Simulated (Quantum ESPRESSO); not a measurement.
# TlCl: valence-band photoemission, part 3 of 20

Aim: the valence spectrum of TlCl from He I to hard X-rays, and which orbitals make each feature.

Quantum ESPRESSO 7.5; DFT, PBE, plane waves, ultrasoft GBRV pseudopotentials, scalar-relativistic (the session's first sound run).

So far. Step 2 (The base run: self-consistent run): At this level the gap is 2.08 eV on the k-mesh of the self-consistent run, which can miss the band edges.

The database entry behind the starting cell differs from later determinations by our own check (0.1 to 0.3 % short, probably kX units), so it need not match the best structure at ambient conditions.

**4. Projected DOS and spectra**

projwfc.x splits the states by atom and shell, which the spectra need, since each shell has its own cross section.

projwfc.in reads:

```
&projwfc
  prefix = 'pes'
  outdir = './tmp'
  filpdos = 'pes'
  ngauss = 0
  degauss = 0.00735
  DeltaE = 0.05
  Emin = -21.09
  Emax = 18.91
/
```

On the command line:

```console
> OMP_NUM_THREADS=1 mpirun -n 4 projwfc.x -nk 4 -in projwfc.in > projwfc.out
```

Output:

```text
[banner, memory and clock lines left out]
Program PROJWFC v.7.5 starts

          URL

     ./tmp/pes.save/

     IMPORTANT: XC functional enforced from input :
     Exchange-correlation= PBE
                           (   1   4   3   4   0   0   0)
     Any further DFT definition will be discarded
     Please, verify this is what you really want

     G-vector sticks info

     Check: negative core charge=   -0.000007

     negative rho (up, down):  6.769E-02 0.000E+00

     Gaussian broadening (read from input): ngauss,degauss=   0    0.007350

     Calling projwave ....

  Problem Sizes
  natomwfc =           13
  nbnd     =           18
  nkstot   =           84
  npwx     =         1647
  nkb      =           36

     Atomic states used for projection
     (read from pseudopotential files):

     state #   1: atom   1 (Tl ), wfc  1 (l=2 m= 1)
     state #   2: atom   1 (Tl ), wfc  1 (l=2 m= 2)
     state #   3: atom   1 (Tl ), wfc  1 (l=2 m= 3)
     state #   4: atom   1 (Tl ), wfc  1 (l=2 m= 4)
     state #   5: atom   1 (Tl ), wfc  1 (l=2 m= 5)
     state #   6: atom   1 (Tl ), wfc  2 (l=0 m= 1)
     state #   7: atom   1 (Tl ), wfc  3 (l=1 m= 1)
     state #   8: atom   1 (Tl ), wfc  3 (l=1 m= 2)
     state #   9: atom   1 (Tl ), wfc  3 (l=1 m= 3)
     state #  10: atom   2 (Cl ), wfc  1 (l=0 m= 1)
     state #  11: atom   2 (Cl ), wfc  2 (l=1 m= 1)
     state #  12: atom   2 (Cl ), wfc  2 (l=1 m= 2)
     state #  13: atom   2 (Cl ), wfc  2 (l=1 m= 3)

 k =   0.0000000000  0.0000000000  0.0000000000
==== e(   1) =    -8.39915 eV ====
     psi = 0.910*[#  10]+0.089*[#   6]
    |psi|^2 = 1.000
==== e(   2) =    -4.55603 eV ====
     psi = 0.500*[#   1]+0.500*[#   4]
    |psi|^2 = 1.000
==== e(   3) =    -4.55603 eV ====
     psi = 0.500*[#   1]+0.500*[#   4]
    |psi|^2 = 1.000
==== e(   4) =    -4.31113 eV ====
     psi = 0.333*[#   2]+0.333*[#   3]+0.333*[#   5]
    |psi|^2 = 1.000
==== e(   5) =    -4.31113 eV ====
     psi = 0.333*[#   2]+0.333*[#   3]+0.333*[#   5]
    |psi|^2 = 1.000
==== e(   6) =    -4.31113 eV ====
     psi = 0.333*[#   2]+0.333*[#   3]+0.333*[#   5]
    |psi|^2 = 1.000
==== e(   7) =     0.81999 eV ====
     psi = 0.910*[#   6]+0.089*[#  10]
    |psi|^2 = 0.999
==== e(   8) =     3.85476 eV ====
     psi = 0.310*[#  11]+0.310*[#  12]+0.310*[#  13]+0.023*[#   7]+0.023*[#   8]
          +0.023*[#   9]
    |psi|^2 = 0.999
==== e(   9) =     3.85476 eV ====
     psi = 0.310*[#  11]+0.310*[#  12]+0.310*[#  13]+0.023*[#   7]+0.023*[#   8]
          +0.023*[#   9]
    |psi|^2 = 0.999
==== e(  10) =     3.85476 eV ====
     psi = 0.310*[#  11]+0.310*[#  12]+0.310*[#  13]+0.023*[#   7]+0.023*[#   8]
          +0.023*[#   9]
    |psi|^2 = 0.999
==== e(  11) =    13.19697 eV ====

    |psi|^2 = 0.000
==== e(  12) =    13.19697 eV ====

    |psi|^2 = 0.000
==== e(  13) =    13.19839 eV ====
     psi = 0.309*[#   7]+0.309*[#   8]+0.309*[#   9]+0.023*[#  11]+0.023*[#  12]
          +0.023*[#  13]
    |psi|^2 = 0.995
==== e(  14) =    13.19839 eV ====
     psi = 0.309*[#   7]+0.309*[#   8]+0.309*[#   9]+0.023*[#  11]+0.023*[#  12]
          +0.023*[#  13]
    |psi|^2 = 0.995
==== e(  15) =    13.19839 eV ====
     psi = 0.309*[#   7]+0.309*[#   8]+0.309*[#   9]+0.023*[#  11]+0.023*[#  12]
          +0.023*[#  13]
    |psi|^2 = 0.995
==== e(  16) =    17.90232 eV ====

    |psi|^2 = 0.001
[...]
k =   0.0000000000  0.0000000000  0.0833333333
[...]
psi = 0.895*[#  10]+0.075*[#   6]+0.010*[#   7]+0.010*[#   8]+0.010*[#   9]

[...]
psi = 0.500*[#   1]+0.500*[#   4]
[...]
psi = 0.500*[#   1]+0.500*[#   4]
[...]
psi = 0.333*[#   2]+0.333*[#   3]+0.333*[#   5]
[...]
psi = 0.333*[#   2]+0.333*[#   3]+0.333*[#   5]
[...]
psi = 0.333*[#   2]+0.333*[#   3]+0.333*[#   5]
[...]
psi = 0.868*[#   6]+0.085*[#  10]+0.012*[#  11]+0.012*[#  12]+0.012*[#  13]
          +0.004*[#   7]+0.004*[#   8]+0.004*[#   9]
[...]
psi = 0.311*[#  11]+0.311*[#  12]+0.311*[#  13]+0.022*[#   7]+0.022*[#   8]
          +0.022*[#   9]
[...]
psi = 0.311*[#  11]+0.311*[#  12]+0.311*[#  13]+0.022*[#   7]+0.022*[#   8]
          +0.022*[#   9]
[...]
psi = 0.298*[#  11]+0.298*[#  12]+0.298*[#  13]+0.026*[#   7]+0.026*[#   8]
          +0.026*[#   9]+0.019*[#   6]+0.005*[#  10]
[...]
psi = 0.226*[#   7]+0.226*[#   8]+0.226*[#   9]+0.030*[#   6]+0.019*[#  11]
          +0.019*[#  12]+0.019*[#  13]+0.011*[#  10]
[...]
psi = 0.308*[#   7]+0.308*[#   8]+0.308*[#   9]+0.022*[#  11]+0.022*[#  12]
          +0.022*[#  13]
[...]
psi = 0.308*[#   7]+0.308*[#   8]+0.308*[#   9]+0.022*[#  11]+0.022*[#  12]
          +0.022*[#  13]
[...]
psi = 0.065*[#   7]+0.065*[#   8]+0.065*[#   9]+0.008*[#   6]+0.004*[#  11]
          +0.004*[#  12]+0.004*[#  13]+0.003*[#  10]
[...]
psi = 0.002*[#   7]+0.002*[#   8]+0.002*[#   9]
[...]
psi = 0.002*[#   7]+0.002*[#   8]+0.002*[#   9]
[...]
psi = 0.002*[#   7]+0.002*[#   8]+0.002*[#   9]
[...]
k =   0.0000000000  0.0000000000  0.1666666667
[...]
psi = 0.868*[#  10]+0.048*[#   6]+0.028*[#   7]+0.028*[#   8]+0.028*[#   9]

[...]
psi = 0.500*[#   1]+0.500*[#   4]
[...]
psi = 0.499*[#   1]+0.499*[#   4]
[...]
psi = 0.333*[#   2]+0.333*[#   3]+0.333*[#   5]
[...]
psi = 0.333*[#   2]+0.333*[#   3]+0.333*[#   5]
[...]
psi = 0.333*[#   2]+0.333*[#   3]+0.333*[#   5]
[...]
+0.008*[#   7]+0.008*[#   8]+0.008*[#   9]
[...]
+0.018*[#   9]
[...]
+0.018*[#   9]
[...]
+0.035*[#   8]+0.035*[#   9]+0.016*[#  10]
[...]
+0.023*[#  11]+0.023*[#  12]+0.023*[#  13]
[...]
+0.018*[#  13]
[...]
+0.018*[#  13]
[...]
psi = 0.004*[#   7]+0.004*[#   8]+0.004*[#   9]+0.001*[#  10]
[...]
psi = 0.006*[#   7]+0.006*[#   8]+0.006*[#   9]
[...]
psi = 0.006*[#   7]+0.006*[#   8]+0.006*[#   9]
[...]
k =   0.0000000000  0.0000000000  0.2500000000
[...]
psi = 0.500*[#   1]+0.500*[#   4]
[...]
+0.002*[#   3]+0.002*[#   5]
[...]
+0.001*[#  12]+0.001*[#  13]
[...]
+0.024*[#   8]+0.024*[#   9]+0.005*[#   1]+0.005*[#   4]
[...]
+0.038*[#   9]+0.018*[#  10]
[...]
+0.007*[#   8]+0.007*[#   9]
[...]
+0.044*[#  12]+0.044*[#  13]
[...]
+0.025*[#  13]+0.014*[#   6]
[...]
psi = 0.008*[#   7]+0.008*[#   8]+0.008*[#   9]+0.002*[#   6]
[...]
+0.034*[#   8]+0.034*[#   9]+0.027*[#  10]+0.002*[#   1]+0.002*[#   4]

[...]
+0.064*[#   9]+0.006*[#   6]+0.004*[#  10]+0.001*[#   1]+0.001*[#   4]

[...]
psi = 0.001*[#   6]
[...]
+0.001*[#   6]+0.001*[#   7]+0.001*[#   8]+0.001*[#   9]
[...]
+0.037*[#   8]+0.037*[#   9]+0.008*[#  10]+0.003*[#   1]+0.003*[#   4]

[...]
+0.039*[#   8]+0.039*[#   9]+0.004*[#   1]+0.004*[#   4]
[...]
+0.039*[#   8]+0.039*[#   9]+0.021*[#  10]+0.001*[#   1]+0.001*[#   4]

[...]
+0.043*[#   8]+0.043*[#   9]+0.008*[#  10]+0.002*[#   1]+0.002*[#   4]

[...]
+0.046*[#   8]+0.046*[#   9]+0.002*[#   1]+0.002*[#   4]
[...]
psi = 0.004*[#   6]
[...]
+0.015*[#   8]+0.015*[#   9]+0.007*[#  10]+0.005*[#   1]+0.005*[#   4]

[...]
+0.002*[#   9]+0.002*[#   2]+0.002*[#   3]+0.002*[#   5]
[...]
+0.014*[#   8]+0.014*[#   9]+0.005*[#   1]+0.005*[#   4]
[...]
psi = 0.499*[#   1]+0.499*[#   4]
[...]
psi = 0.498*[#   1]+0.498*[#   4]
[...]
psi = 0.498*[#   1]+0.498*[#   4]
[...]
psi = 0.498*[#   1]+0.498*[#   4]
[...]
+0.029*[#   8]+0.029*[#   9]+0.027*[#  10]+0.002*[#   1]+0.002*[#   4]

[...]
+0.009*[#   9]+0.001*[#   6]+0.001*[#   2]+0.001*[#   3]+0.001*[#   5]

[...]
k =   0.0833333333  0.1666666667  0.4166666667
[...]
psi = 0.499*[#   1]+0.499*[#   4]
[...]
+0.029*[#   8]+0.029*[#   9]+0.008*[#  10]+0.004*[#   1]+0.004*[#   4]

[...]
+0.003*[#   9]+0.001*[#   2]+0.001*[#   3]+0.001*[#   5]
[...]
k
[... cut ...]
[...]
k =   0.1666666667  0.1666666667  0.1666666667
[...]
psi = 0.497*[#   1]+0.497*[#   4]
[...]
psi = 0.497*[#   1]+0.497*[#   4]
[...]
k =   0.1666666667  0.1666666667  0.2500000000
[...]
+0.024*[#   9]+0.001*[#   2]+0.001*[#   3]+0.001*[#   5]
[...]
k =   0.1666666667  0.1666666667  0.3333333333
[...]
+0.001*[#   6]+0.001*[#   7]+0.001*[#   8]+0.001*[#   9]
[...]
+0.039*[#   8]+0.039*[#   9]+0.027*[#  10]+0.002*[#   1]+0.002*[#   4]

[...]
+0.013*[#   9]+0.002*[#   2]+0.002*[#   3]+0.002*[#   5]
[...]
psi = 0.007*[#   7]+0.007*[#   8]+0.007*[#   9]
[...]
k =   0.1666666667  0.1666666667  0.4166666667
[...]
+0.002*[#   6]+0.001*[#  10]
[...]
+0.001*[#  10]
[...]
+0.040*[#   8]+0.040*[#   9]+0.008*[#  10]+0.003*[#   1]+0.003*[#   4]

[...]
+0.004*[#   9]+0.002*[#   2]+0.002*[#   3]+0.002*[#   5]
[...]
+0.003*[#   8]+0.003*[#   9]
[...]
+0.004*[#  13]
[...]
psi = 0.001*[#  11]+0.001*[#  12]+0.001*[#  13]
[...]
psi = 0.007*[#   7]+0.007*[#   8]+0.007*[#   9]+0.005*[#   6]
[...]
psi = 0.002*[#   7]+0.002*[#   8]+0.002*[#   9]
[...]
psi = 0.002*[#   7]+0.002*[#   8]+0.002*[#   9]
[...]
k =   0.1666666667  0.1666666667 -0.5000000000
[...]
+0.003*[#   3]+0.003*[#   5]
[...]
psi = 0.500*[#   1]+0.500*[#   4]
[...]
+0.002*[#  13]
[...]
psi = 0.330*[#   2]+0.330*[#   3]+0.330*[#   5]+0.010*[#  10]
[...]
+0.002*[#   6]
[...]
+0.040*[#   8]+0.040*[#   9]+0.004*[#   1]+0.004*[#   4]
[...]
+0.054*[#   9]+0.022*[#  10]
[...]
+0.002*[#   5]
[...]
+0.005*[#   8]+0.005*[#   9]
[...]
+0.061*[#  12]+0.061*[#  13]
[...]
psi = 0.316*[#   7]+0.316*[#   8]+0.316*[#   9]
[...]
+0.032*[#  12]+0.032*[#  13]
[...]
psi = 0.001*[#  11]+0.001*[#  12]+0.001*[#  13]
[...]
psi = 0.002*[#   7]+0.002*[#   8]+0.002*[#   9]+0.001*[#  10]
[...]
psi = 0.007*[#   7]+0.007*[#   8]+0.007*[#   9]+0.006*[#   6]
[...]
psi = 0.001*[#   7]+0.001*[#   8]+0.001*[#   9]
[...]
k =   0.1666666667  0.2500000000  0.2500000000
[...]
+0.001*[#  11]+0.001*[#  12]+0.001*[#  13]
[...]
psi = 0.331*[#   2]+0.331*[#   3]+0.331*[#   5]+0.007*[#  10]
[...]
+0.044*[#   8]+0.044*[#   9]+0.040*[#  10]
[...]
+0.048*[#   9]
[...]
+0.022*[#   9]+0.001*[#   6]+0.001*[#   2]+0.001*[#   3]+0.001*[#   5]

[...]
psi = 0.250*[#  11]+0.250*[#  12]+0.250*[#  13]+0.247*[#   6]
[...]
+0.020*[#  11]+0.020*[#  12]+0.020*[#  13]
[...]
+0.047*[#  13]
[...]
+0.016*[#  11]+0.016*[#  12]+0.016*[#  13]
[...]
psi = 0.005*[#   6]+0.004*[#   7]+0.004*[#   8]+0.004*[#   9]
[...]
psi = 0.011*[#   7]+0.011*[#   8]+0.011*[#   9]
[...]
+0.001*[#  13]
[...]
k =   0.1666666667  0.2500000000  0.3333333333
[...]
+0.003*[#   3]+0.003*[#   5]+0.002*[#   6]
[...]
psi = 0.485*[#   1]+0.485*[#   4]+0.009*[#   2]+0.009*[#   3]+0.009*[#   5]

    |psi|^2 = 1.000
==== e(   3) =    -4.40051 eV ====
     psi = 0.322*[#   2]+0.322*[#   3]+0.322*[#   5]+0.014*[#   1]+0.014*[#   4]
          +0.002*[#  11]+0.002*[#  12]+0.002*[#  13]
    |psi|^2 = 1.000
==== e(   4) =    -4.37570 eV ====
     psi = 0.210*[#   2]+0.210*[#   3]+0.210*[#   5]+0.183*[#   1]+0.183*[#   4]

    |psi|^2 = 1.000
==== e(   5) =    -4.35821 eV ====
     psi = 0.316*[#   1]+0.316*[#   4]+0.122*[#   2]+0.122*[#   3]+0.122*[#   5]

    |psi|^2 = 1.000
==== e(   6) =    -4.33697 eV ====
     psi = 0.330*[#   2]+0.330*[#   3]+0.330*[#   5]+0.009*[#  10]
    |psi|^2 = 1.000
==== e(   7) =     0.71190 eV ====
     psi = 0.596*[#   6]+0.078*[#  11]+0.078*[#  12]+0.078*[#  13]+0.047*[#   7]
          +0.047*[#   8]+0.047*[#   9]+0.025*[#  10]
    |psi|^2 = 0.999
==== e(   8) =     3.13236 eV ====
     psi = 0.273*[#  11]+0.273*[#  12]+0.273*[#  13]+0.056*[#   7]+0.056*[#   8]
          +0.056*[#   9]+0.005*[#   6]+0.004*[#  10]
    |psi|^2 = 0.998
==== e(   9) =     3.83844 eV ====
     psi = 0.316*[#  11]+0.316*[#  12]+0.316*[#  13]+0.014*[#   7]+0.014*[#   8]
          +0.014*[#   9]+0.002*[#   2]+0.002*[#   3]+0.002*[#   5]+0.002*[#   6]

    |psi|^2 = 0.995
==== e(  10) =     4.68800 eV ====
     psi = 0.301*[#   6]+0.229*[#  11]+0.229*[#  12]+0.229*[#  13]+0.003*[#   7]
          +0.003*[#   8]+0.003*[#   9]
```

Run time: 1.2 s. Hardware: 4 MPI ranks of Arm Neoverse V1, shared host; 4.5 s of CPU time.

Numbers from this step:

* zero of energy: valence-band maximum
* gap from the DOS mesh: 2.083 eV
* share of occupied states in no projected shell: 0.0014 of the occupied states in the window

The DOS has structure finer than the step of the table below, so its rows give means over 1 eV, whole bins alone (the curve runs from -14.1 to 12.9 eV). Peaks (eV: height): total -13.5: 6.41, -9.8: 40.6; Tl 5d -9.8: 40.4; Cl 3p -4.9: 0.574, -2.3: 2.46, -1.2: 3.85, -0.5: 1.75; Tl 6s -4.9: 1.7, -1.5: 0.409, -0.5: 0.579; Tl 6p 3.6: 1.59, 4.0: 1.57, 5.6: 1.27, 6.8: 2.3.

Table of DOS by E, zero at the valence-band maximum; means over each step; values in states/eV/cell:

```
E (eV)    total    Tl 5d    Cl 3p    Tl 6s    Tl 6p    Cl 3s
   -13     1.11   0.0137   3.4e-4  0.00154   0.0742     1.02
   -12        0        0        0        0        0        0
   -11        0        0        0        0        0        0
   -10     9.90     9.85   0.0189  0.00414  0.00659   0.0200
    -9   0.0987   0.0984   5.6e-5   1.7e-5   6.3e-5   1.4e-4
    -8        0        0        0        0        0        0
    -7        0        0        0        0        0        0
    -6  0.00554   6.0e-5  0.00177  0.00358   1.0e-4   1.8e-5
    -5     1.24  0.00555    0.296    0.789    0.112   0.0336
    -4    0.587  0.00197    0.151    0.341   0.0897  0.00366
    -3    0.584  0.00166    0.359    0.106    0.115  0.00157
    -2     2.56   0.0104     2.08    0.180    0.271   0.0110
    -1     2.61  0.00587     2.21    0.313   0.0647  0.00495
     0    0.413   3.7e-4    0.297    0.106  0.00659  0.00147
     1        0        0        0        0        0        0
     2   0.0334        0  0.00168   4.0e-4   0.0261  0.00451
     3    0.587   4.8e-4   0.0523   0.0114    0.475   0.0320
     4     1.67  0.00159    0.216   0.0416     1.29   0.0605
     5     1.12  0.00101    0.143   0.0283    0.893   0.0114
     6     1.02   8.6e-4   0.0751   0.0324    0.851  0.00756
     7     1.39   5.1e-4   0.0574   0.0228     1.21  0.00330
     8    0.264        0  0.00360  0.00101    0.167   1.1e-4
     9     1.07        0  0.00350   2.4e-4   0.0240   2.7e-4
    10    0.791        0  0.00335   1.3e-4   0.0125   3.2e-4
    11     1.16   5.5e-5  0.00435   3.1e-4   0.0136   7.2e-4
    12     2.35   1.0e-4  0.00740  0.00404   0.0381  0.00163
```

Sums over each group's atoms; a table of it gives point samples, which can step over narrow peaks. DOS of the group against E, zero at the valence-band maximum; values in states/eV:

```
E (eV)  Tl1: Tl 5d  Cl2: Cl 3p  Tl1: Tl 6s  Tl1: Tl 6p  Cl2: Cl 3s
   -14           0      8.8e-6      4.4e-4      8.4e-4     0.00873
   -12           0           0           0           0           0
   -10        4.33     0.00790     0.00239     0.00276     0.00256
    -8           0           0           0           0           0
    -6           0           0           0           0           0
    -4     0.00171       0.137       0.312      0.0836     0.00261
    -2      0.0103        1.91       0.205       0.253      0.0105
     0           0      0.0333      0.0172      3.7e-4      4.9e-5
     2           0      3.1e-5           0     0.00857     0.00169
     4     0.00199       0.260      0.0372        1.49      0.0680
     6     0.00110      0.0836      0.0151       0.833     0.00408
     8           0      2.2e-4      1.6e-5      0.0485      7.0e-6
    10           0     0.00258      3.3e-5     0.00532      5.4e-5
    12      8.4e-5     0.00811     0.00362      0.0414     0.00137
```

This run's widths, added to any smearing of the DOS itself: Gaussian 0.35 eV, Lorentzian 0.2 eV plus 0.05 an eV of depth. Table of intensity by binding energy, zero at the valence-band maximum; values in % of the maximum within 13 eV:

```
binding energy (eV)  21.2 eV  40.8 eV  1486.7 eV  5950 eV  9251.7 eV
               -1.0     1.51    0.140      0.212    0.188      0.210
               -0.5     2.74    0.165      0.291    0.250      0.289
                0.0     9.72    0.249      0.709    0.594      0.767
                0.5     39.8    0.566       2.42     1.93       2.61
                1.0     71.4    0.916       3.77     2.23       2.77
                1.5     95.4     1.24       4.86     2.56       3.01
                2.0     69.1     1.04       3.72     2.20       2.62
                2.5     43.7    0.800       2.52     1.68       2.03
                3.0     15.6    0.509       1.28     1.20       1.56
                3.5     7.58    0.476       1.09     1.41       1.95
                4.0     8.45    0.568       1.44     2.05       2.91
                4.5     11.7    0.723       2.16     3.25       4.71
                5.0     12.5    0.864       2.52     3.78       5.47
                5.5     4.91    0.875       1.47     1.89       2.47
                6.0     1.60     1.03       1.22     1.32       1.48
                6.5    0.866     1.35       1.45     1.49       1.57
                7.0    0.584     1.86       1.94     1.96       2.01
                7.5    0.434     2.77       2.83     2.84       2.87
                8.0    0.341     4.54       4.60     4.60       4.63
                8.5    0.277     8.76       8.82     8.82       8.84
                9.0        -     22.8       22.8     22.8       22.9
                9.5        -     76.3       76.3     76.3       76.3
               10.0        -     79.7       79.8     79.8       79.8
               10.5        -     24.4       24.5     24.5       24.5
               11.0        -     9.19       9.37     9.35       9.38
               11.5        -     4.73       5.02     4.99       5.03
               12.0        -     2.91       3.43     3.37       3.45
               12.5        -     2.07       3.18     3.05       3.21
               13.0        -     1.83       4.85     4.50       4.92
               13.5        -     1.84       7.10     6.50       7.24
               14.0        -    0.965       3.29     3.03       3.37
```

Maxima picked by a test of local sharpness, so broad peaks and shoulders can be missing; peaks within 0.45 eV of a curve's cut are left out. Valence peaks, by row:

```
photon energy (eV)  binding energy (eV)  height (% of the maximum within 13 eV)  main shell  its share (%)
              21.2                4.828                                   13.65       Cl 3p          78.53
              21.2                1.328                                     100       Cl 3p          98.42
              40.8                9.778                                     100       Tl 5d          99.97
              1487                13.48                                   7.175       Cl 3s          82.06
              1487                9.778                                     100       Tl 5d          99.78
              1487                1.378                                   5.025       Cl 3p          82.27
              5950                13.48                                   6.568       Cl 3s          78.74
              5950                9.778                                     100       Tl 5d           99.8
              5950                4.828                                   4.046       Tl 6s          72.38
              9252                13.48                                   7.316       Cl 3s          79.61
              9252                9.778                                     100       Tl 5d          99.76
              9252                4.828                                   5.907       Tl 6s          79.76
```

(Part 3 of 20 ends here.)

[Logs are printed without paths, hosts, clocks, repeated set-up lines and the standing remarks that a program may print on its own settings, such as how far it seeks lower states.]

[Hosts, paths, dates, database ids (printed as entryN), source tags and the programs' standing remarks are cut or masked in the printed files.]

[Maps of the electrostatic potential energy from the unnamed code leave out the sawtooth potential of an applied field or a dipole correction, so their vacuum need not be flat; work functions include it.]

[Peak lists hold at most the 14 tallest peaks of each spectrum; further lines can be left out.]
